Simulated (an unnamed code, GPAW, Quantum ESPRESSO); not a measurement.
# Angle-resolved view of bilayer P, part 4 of 9

Wanted: the bands by layer, the work function or ionisation potential, and valence spectra of bilayer P.

unnamed code, Quantum ESPRESSO 7.5 and GPAW 26.7.0; DFT, LDA, plane-wave PAW, default files, scalar-relativistic (the session's first sound run).

So far, work function, upper face (eV): step 3 (relaxing the atoms) 4.73; step 4 (layer-resolved bands, DOS and potential) 4.59.

**5. Quantum ESPRESSO: self-consistent run**

This step: DFT, LDA, plane waves, ultrasoft GBRV pseudopotentials, scalar-relativistic (Quantum ESPRESSO 7.5).

The main run's cell is run in Quantum ESPRESSO, with other potentials, to see which digits hang on the program.

Input file scf.in:

```
&control
  calculation = 'scf'
  prefix = 'pes'
  outdir = './tmp'
  pseudo_dir = './pp'
  tprnfor = .true.
/
&system
  ibrav = 0
  nat = 8
  ntyp = 1
  ecutwfc = 40.0
  ecutrho = 200.0
  occupations = 'smearing'
  nbnd = 30
  smearing = 'fd'
  degauss = 0.00147
/
&electrons
  conv_thr = 4.8e-08
  mixing_beta = 0.3
  electron_maxstep = 120
  mixing_mode = 'local-TF'
/
ATOMIC_SPECIES
P 30.9738 p_lda_v1.5.uspp.F.UPF
CELL_PARAMETERS angstrom
 4.379300000 0.000000000 0.000000000
 0.000000000 3.316400000 0.000000000
 0.000000000 0.000000000 22.372768160
ATOMIC_POSITIONS crystal
P 0.417941988 0.500000000 0.654128838
P 0.082058012 -0.000000000 0.654128838
P 0.919263879 0.000000000 0.559947256
P 0.580736121 0.500000000 0.559947256
P 0.419263879 0.000000000 0.440052744
P 0.080736121 0.500000000 0.440052744
P 0.917941988 0.500000000 0.345871162
P 0.582058012 -0.000000000 0.345871162
K_POINTS automatic
6 8 1 0 0 0
```

Run with:

```bash
> OMP_NUM_THREADS=1 mpirun -n 4 pw.x -nk 4 -in scf.in > scf.out
```

Log:

```text
Program PWSCF v.7.5 starts

     This program is part of the open-source Quantum ESPRESSO suite
     for quantum simulation of materials; please cite
         "P. Giannozzi et al., J. Phys.:Condens. Matter 21 395502 (2009);
         "P. Giannozzi et al., J. Phys.:Condens. Matter 29 465901 (2017);
         "P. Giannozzi et al., J. Chem. Phys. 152 154105 (2020);
          URL
     in publications or presentations arising from this work. More details at

     Parallel version (MPI & OpenMP), running on       4 processor cores
     Number of MPI processes:                 4
     Threads/MPI process:                     1

     MPI processes distributed on     1 nodes
     492489 MiB available memory on the printing compute node when the environment starts

     Current dimensions of program PWSCF are:
     Max number of different atomic species (ntypx) = 10
     Max number of k-points (npk) =  40000
     Max angular momentum in pseudopotentials (lmaxx) =  4
     Message from routine setup:
     using ibrav=0 with symmetry is DISCOURAGED, use correct ibrav instead

     K-points division:     npool     =       4
     Subspace diagonalization in iterative solution of the eigenvalue problem:
     a serial algorithm will be used

     G-vector sticks info
     --------------------
     sticks:   dense  smooth     PW     G-vecs:    dense   smooth      PW
     Sum         829     661    199               104675    75031   12427

     Using Slab Decomposition

     bravais-lattice index     =            0
     lattice parameter (alat)  =       8.2757  a.u.
     unit-cell volume          =    2192.7440 (a.u.)^3
     number of atoms/cell      =            8
     number of atomic types    =            1
     number of electrons       =        40.00
     number of Kohn-Sham states=           30
     kinetic-energy cutoff     =      40.0000  Ry
     charge density cutoff     =     200.0000  Ry
     scf convergence threshold =      4.8E-08
     mixing beta               =       0.3000
     number of iterations used =            8  local-TF  mixing
     Exchange-correlation=  SLA  PZ   NOGX NOGC
                           (   1   1   0   0   0   0   0)

     celldm(1)=   8.275678  celldm(2)=   0.000000  celldm(3)=   0.000000
     celldm(4)=   0.000000  celldm(5)=   0.000000  celldm(6)=   0.000000

     crystal axes: (cart. coord. in units of alat)
               a(1) = (   1.000000   0.000000   0.000000 )
               a(2) = (   0.000000   0.757290   0.000000 )
               a(3) = (   0.000000   0.000000   5.108754 )

     reciprocal axes: (cart. coord. in units 2 pi/alat)
               b(1) = (  1.000000  0.000000  0.000000 )
               b(2) = (  0.000000  1.320498  0.000000 )
               b(3) = (  0.000000  0.000000  0.195742 )

     PseudoPot. # 1 for P  read from file:
     ./pp/p_lda_v1.5.uspp.F.UPF
     Pseudo is Ultrasoft + core correction, Zval =  5.0
     Generated by new atomic code, or converted to UPF format
     Using radial grid of  903 points,  6 beta functions with:
                l(1) =   0
                l(2) =   0
                l(3) =   1
                l(4) =   1
                l(5) =   2
                l(6) =   2
     Q(r) pseudized with  8 coefficients,  rinner =    1.300   1.300   1.300
                                                       1.300   1.300

     atomic species   valence    mass     pseudopotential
     P                 5.00    30.97380     P ( 1.00)

      8 Sym. Ops., with inversion, found ( 6 have fractional translation)

   Cartesian axes

     site n.     atom                  positions (alat units)
         1        P      tau(   1) = (   0.4179420   0.3786450   3.3417836  )
         2        P      tau(   2) = (   0.0820580   0.0000000   3.3417836  )
         3        P      tau(   3) = (   0.9192639   0.0000000   2.8606330  )
         4        P      tau(   4) = (   0.5807361   0.3786450   2.8606330  )
         5        P      tau(   5) = (   0.4192639   0.0000000   2.2481214  )
         6        P      tau(   6) = (   0.0807361   0.3786450   2.2481214  )
         7        P      tau(   7) = (   0.9179420   0.3786450   1.7669708  )
         8        P      tau(   8) = (   0.5820580   0.0000000   1.7669708  )

     number of k points=    20  Fermi-Dirac smearing, width (Ry)=  0.0015
                       cart. coord. in units 2pi/alat
        k(    1) = (   0.0000000   0.0000000   0.0000000), wk =   0.0416667
        k(    2) = (   0.0000000   0.1650623   0.0000000), wk =   0.0833333
        k(    3) = (   0.0000000   0.3301245   0.0000000), wk =   0.0833333
        k(    4) = (   0.0000000   0.4951868   0.0000000), wk =   0.0833333
        k(    5) = (   0.0000000  -0.6602491   0.0000000), wk =   0.0416667
        k(    6) = (   0.1666667   0.0000000   0.0000000), wk =   0.0833333
        k(    7) = (   0.1666667   0.1650623   0.0000000), wk =   0.1666667
        k(    8) = (   0.1666667   0.3301245   0.0000000), wk =   0.1666667
        k(    9) = (   0.1666667   0.4951868   0.0000000), wk =   0.1666667
        k(   10) = (   0.1666667  -0.6602491   0.0000000), wk =   0.0833333
        k(   11) = (   0.3333333   0.0000000   0.0000000), wk =   0.0833333
        k(   12) = (   0.3333333   0.1650623   0.0000000), wk =   0.1666667
        k(   13) = (   0.3333333   0.3301245   0.0000000), wk =   0.1666667
        k(   14) = (   0.3333333   0.4951868   0.0000000), wk =   0.1666667
        k(   15) = (   0.3333333  -0.6602491   0.0000000), wk =   0.0833333
        k(   16) = (  -0.5000000   0.0000000   0.0000000), wk =   0.0416667
        k(   17) = (  -0.5000000   0.1650623   0.0000000), wk =   0.0833333
        k(   18) = (  -0.5000000   0.3301245   0.0000000), wk =   0.0833333
        k(   19) = (  -0.5000000   0.4951868   0.0000000), wk =   0.0833333
        k(   20) = (  -0.5000000  -0.6602491   0.0000000), wk =   0.0416667

     Dense  grid:   104675 G-vectors     FFT dimensions: (  40,  30, 192)

     Smooth grid:    75031 G-vectors     FFT dimensions: (  36,  30, 180)

     Initial potential from superposition of free atoms

     starting charge      39.9988, renormalised to      40.0000

     negative rho (up, down):  1.322E-04 0.000E+00
     Starting wfcs are   32 randomized atomic wfcs

     Self-consistent Calculation

     iteration #  1     ecut=    40.00 Ry     beta= 0.30
     Davidson diagonalization with overlap
[...]
negative rho (up, down):  7.524E-04 0.000E+00

     total energy              =    -124.45358947 Ry
     estimated scf accuracy    <       0.00001504 Ry

     iteration # 10     ecut=    40.00 Ry     beta= 0.30
     Davidson diagonalization with overlap
     ethr =  3.76E-08,  avg # of iterations =  5.2

     negative rho (up, down):  3.370E-04 0.000E+00

     total energy              =    -124.45360289 Ry
     estimated scf accuracy    <       0.00000630 Ry

     iteration # 11     ecut=    40.00 Ry     beta= 0.30
     Davidson diagonalization with overlap
     ethr =  1.58E-08,  avg # of iterations =  2.8

     negative rho (up, down):  3.375E-04 0.000E+00

     total energy              =    -124.45360339 Ry
     estimated scf accuracy    <       0.00000014 Ry

     iteration # 12     ecut=    40.00 Ry     beta= 0.30
     Davidson diagonalization with overlap
     ethr =  3.54E-10,  avg # of iterations =  6.8

     negative rho (up, down):  3.352E-04 0.000E+00

     total energy              =    -124.45360381 Ry
     estimated scf accuracy    <       0.00000005 Ry

     iteration # 13     ecut=    40.00 Ry     beta= 0.30
     Davidson diagonalization with overlap
     ethr =  1.32E-10,  avg # of iterations =  2.0

     negative rho (up, down):  3.494E-04 0.000E+00

     End of self-consistent calculation

          k = 0.0000 0.0000 0.0000 (  9433 PWs)   bands (ev):

   -14.9645 -14.6874 -12.3847 -11.8017  -8.6844  -8.5232  -6.0217  -5.2584
    -4.4961  -4.4707  -3.8729  -3.6360  -3.3443  -3.1199  -1.7105  -1.6056
    -1.2663  -1.1570  -0.2231   1.1381   1.3977   1.4682   1.9465   1.9507
     2.8582   3.1259   3.6495   3.9077   4.7970   5.0918

          k = 0.0000 0.1651 0.0000 (  9377 PWs)   bands (ev):

   -14.7788 -14.5037 -12.1921 -11.6108  -8.8009  -8.6912  -5.8621  -5.1125
    -4.6536  -4.3617  -4.3058  -3.9575  -3.9036  -3.7242  -2.2691  -2.1277
    -1.6196  -1.0438  -0.0984   0.9229   1.5479   1.9668   2.7818   2.9042
     3.0487   3.2798   4.0529   4.2140   4.9534   5.2913

          k = 0.0000 0.3301 0.0000 (  9397 PWs)   bands (ev):

   -14.2266 -13.9584 -11.6169 -11.0409  -9.4189  -9.3789  -5.9202  -5.6158
    -5.4085  -4.8753  -4.8242  -4.7147  -3.8290  -3.3094  -2.9177  -2.1356
    -1.4979  -0.9021  -0.2638   0.0525   1.1032   1.5810   2.2366   2.7794
     3.3259   3.6017   3.6888   4.4499   4.5827   5.2713

          k = 0.0000 0.4952 0.0000 (  9364 PWs)   bands (ev):

   -13.3260 -13.0719 -10.7204 -10.6674 -10.5531 -10.1017  -7.7383  -7.2402
    -4.8730  -4.8506  -4.7948  -4.2772  -3.1223  -2.7610  -2.5924  -1.9261
    -1.7541  -1.3617  -1.1372  -0.8777   1.0903   1.3996   2.0042   2.2022
     2.3042   2.5634   3.2169   3.4234   3.5063   3.7477

          k = 0.0000-0.6602 0.0000 (  9356 PWs)   bands (ev):

   -12.1206 -12.1206 -11.8940 -11.8940  -9.3613  -9.3613  -8.8155  -8.8155
    -4.5254  -4.5254  -4.3804  -4.3804  -2.3864  -2.3864  -2.3690  -2.3690
    -1.8326  -1.8326  -1.5222  -1.5222   1.6292   1.6292   1.7632   1.7632
     2.0291   2.0291   2.3775   2.3775   4.2396   4.2397

          k = 0.1667 0.0000 0.0000 (  9397 PWs)   bands (ev):

   -14.8029 -14.5351 -12.4633 -12.0554  -8.8753  -8.7518  -6.2704  -6.0482
[...]
2.7203   2.7997   3.5002   3.5962   5.0468   5.3258

          k = 0.1667 0.1651 0.0000 (  9396 PWs)   bands (ev):

[...]
3.1432   3.3155   4.0127   4.1239   4.4496   4.9963

          k = 0.1667 0.3301 0.0000 (  9358 PWs)   bands (ev):

[...]
3.3381   3.3761   4.2233   4.4081   5.2013   5.3783

          k = 0.1667 0.4952 0.0000 (  9356 PWs)   bands (ev):

[...]
2.9092   2.9785   3.2214   3.4919   4.5981   4.6218

          k = 0.1667-0.6602 0.0000 (  9360 PWs)   bands (ev):

[...]
3.1306   3.1306   3.6242   3.6242   3.9660   3.9660

          k = 0.3333 0.0000 0.0000 (  9360 PWs)   bands (ev):

[...]
3.1253   3.2610   3.4448   3.9210   4.2965   4.8191

          k = 0.3333 0.1651 0.0000 (  9352 PWs)   bands (ev):

[...]
3.4901   3.5355   3.5526   4.0580   4.2482   4.2839

          k = 0.3333 0.3301 0.0000 (  9360 PWs)   bands (ev):

[...]
3.8209   4.1330   4.4916   5.0057   5.3274   5.5145

          k = 0.3333 0.4952 0.0000 (  9353 PWs)   bands (ev):

[...]
3.6342   3.9813   3.9919   4.4260   4.7905   5.3629

          k = 0.3333-0.6602 0.0000 (  9386 PWs)   bands (ev):

[...]
3.2822   3.2822   3.9826   3.9826   5.2340   5.2340

          k =-0.5000 0.0000 0.0000 (  9352 PWs)   bands (ev):

[...]
3.4531   3.4531   3.9308   3.9308   3.9352   3.9352

          k =-0.5000 0.1651 0.0000 (  9356 PWs)   bands (ev):

[...]
3.5149   3.5149   4.1242   4.1242   4.5124   4.5125

          k =-0.5000 0.3301 0.0000 (  9330 PWs)   bands (ev):

[...]
-5.4387  -5.4387  -5.0073  -5.0073  -3.1499  -3.1499  -2.0099  -2.0099
    -1.4495  -1.4495  -0.5117  -0.5117   2.9079   2.9079   3.4357   3.4357
     4.0347   4.0347   4.7801   4.7801   5.6911   5.6912

          k =-0.5000 0.4952 0.0000 (  9376 PWs)   bands (ev):

   -12.1445 -12.1445 -12.0183 -12.0183  -8.9011  -8.9011  -8.6699  -8.6699
    -5.8625  -5.8625  -5.1314  -5.1314  -3.8100  -3.8100  -3.0230  -3.0230
    -1.6539  -1.6539  -0.6200  -0.6200   2.7981   2.7981   3.8948   3.8948
     4.1379   4.1379   4.2581   4.2581   5.8298   5.8298

          k =-0.5000-0.6602 0.0000 (  9372 PWs)   bands (ev):

   -11.5413 -11.5413 -11.5413 -11.5413  -9.4522  -9.4522  -9.4522  -9.4522
    -5.0496  -5.0496  -5.0496  -5.0496  -4.2399  -4.2399  -4.2399  -4.2399
    -1.0196  -1.0196  -1.0196  -1.0196   3.0036   3.0036   3.0036   3.0036
     4.7586   4.7586   4.7586   4.7586   5.9047   5.9047

     the Fermi energy is     1.0733 ev

!    total energy              =    -124.45360384 Ry
     estimated scf accuracy    <       0.00000002 Ry
     smearing contrib. (-TS)   =      -0.00014336 Ry
     internal energy E=F+TS    =    -124.45346048 Ry

     The total energy is F=E-TS. E is the sum of the following terms:
     one-electron contribution =    -915.53007014 Ry
     hartree contribution      =     467.81920023 Ry
     xc contribution           =     -47.39945448 Ry
     ewald contribution        =     370.65686390 Ry

     convergence has been achieved in  13 iterations

     negative rho (up, down):  3.494E-04 0.000E+00

     Forces acting on atoms (cartesian axes, Ry/au):

     atom    1 type  1   force =     0.00052645    0.00000000    0.00527691
     atom    2 type  1   force =    -0.00052645    0.00000000    0.00527691
     atom    3 type  1   force =    -0.00012587    0.00000000    0.00150737
     atom    4 type  1   force =     0.00012587    0.00000000    0.00150737
     atom    5 type  1   force =    -0.00012587   -0.00000000   -0.00150737
     atom    6 type  1   force =     0.00012587    0.00000000   -0.00150737
     atom    7 type  1   force =     0.00052645    0.00000000   -0.00527691
     atom    8 type  1   force =    -0.00052645   -0.00000000   -0.00527691

     Total force =     0.011029     Total SCF correction =     0.000193

     XML data file, charge density, pseudopotentials, collected wavefunctions

     Called by init_run:

     Called by electrons:

     Called by c_bands:

     Called by *egterg:

     Called by h_psi:

     General routines

     Parallel routines

=------------------------------------------------------------------------------=
   JOB DONE.
=------------------------------------------------------------------------------=
```

This step gave:

| Item | Value |
| --- | --- |
| free energy | -1693.2775 eV |
| Fermi energy | 1.073 eV |

**6. Quantum ESPRESSO: planar potential**

pp.x writes the bare plus Hartree potential and average.x takes its planar mean, whose flat part in the vacuum is the vacuum level.

Input file pp.in:

```
&inputpp
  prefix = 'pes'
  outdir = './tmp'
  filplot = 'v.dat'
  plot_num = 11
/
```

Input file average.in:

```
1
v.dat
1.0
400
3
3.779
```

Run with:

```bash
> OMP_NUM_THREADS=1 pp.x -in pp.in > pp.out
> OMP_NUM_THREADS=1 average.x < average.in > average.out
```

Log:

```text
[banner, memory and clock lines left out]
Program POST-PROC v.7.5 starts

          URL

     ./tmp/pes.save/

     IMPORTANT: XC functional enforced from input :
     Exchange-correlation= PZ
                           (   1   1   0   0   0   0   0)
     Any further DFT definition will be discarded
     Please, verify this is what you really want

     G-vector sticks info

     negative rho (up, down):  3.494E-04 0.000E+00

     Calling punch_plot, plot_num =  11
     Writing data to file  v.dat
     Message from routine chdens:
     namelist plot not found or invalid, exiting
```

This step gave:

```
work function, upper face : 4.595 eV
work function, lower face : 4.595 eV
```

From the Fermi level. Planar mean, electrostatic potential against z:

z (Å), planar mean, electrostatic potential (eV) and a bar from the least value:
```
      0.0        4.6 ##############################
      0.5        4.6 ##############################
      1.0        4.6 ##############################
      1.5        4.6 ##############################
      2.0        4.6 ##############################
      2.5        4.6 ##############################
      3.0        4.6 ##############################
      3.5        4.6 ##############################
      4.0        4.6 ##############################
      4.5        4.6 ##############################
      5.0        4.6 ##############################
      5.5        4.5 ##############################
      6.0        4.2 ##############################
      6.5        3.0 ############################
      7.0       -2.0 #####################
      7.5      -15.5 ####
      8.0      -15.4 ####
      8.5       -3.0 ####################
      9.0       -2.0 #####################
      9.5      -13.3 #######
     10.0      -17.2 ##
     10.5       -4.0 ###################
     11.0        1.9 ###########################
     11.5        1.2 ##########################
     12.0       -7.3 ###############
     12.5      -18.5 
     13.0       -9.6 ############
     13.5       -1.1 #######################
     14.0       -5.3 #################
     14.5      -17.7 #
     15.0      -12.0 ########
     15.5        0.0 ########################
     16.0        3.5 #############################
     16.5        4.4 ##############################
     17.0        4.5 ##############################
     17.5        4.6 ##############################
     18.0        4.6 ##############################
     18.5        4.6 ##############################
     19.0        4.6 ##############################
     19.5        4.6 ##############################
     20.0        4.6 ##############################
     20.5        4.6 ##############################
     21.0        4.6 ##############################
     21.5        4.6 ##############################
     22.0        4.6 ##############################
```

(Continued in part 5 of 9.)

[Logs are printed without paths, hosts, clocks, repeated set-up lines and the standing remarks that a program may print on its own settings, such as how far it seeks lower states.]

[Hosts, paths, dates, database ids (printed as entryN), source tags and the programs' standing remarks are cut or masked in the printed files.]

[Maps of the electrostatic potential energy from the unnamed code leave out the sawtooth potential of an applied field or a dipole correction, so their vacuum need not be flat; work functions include it.]
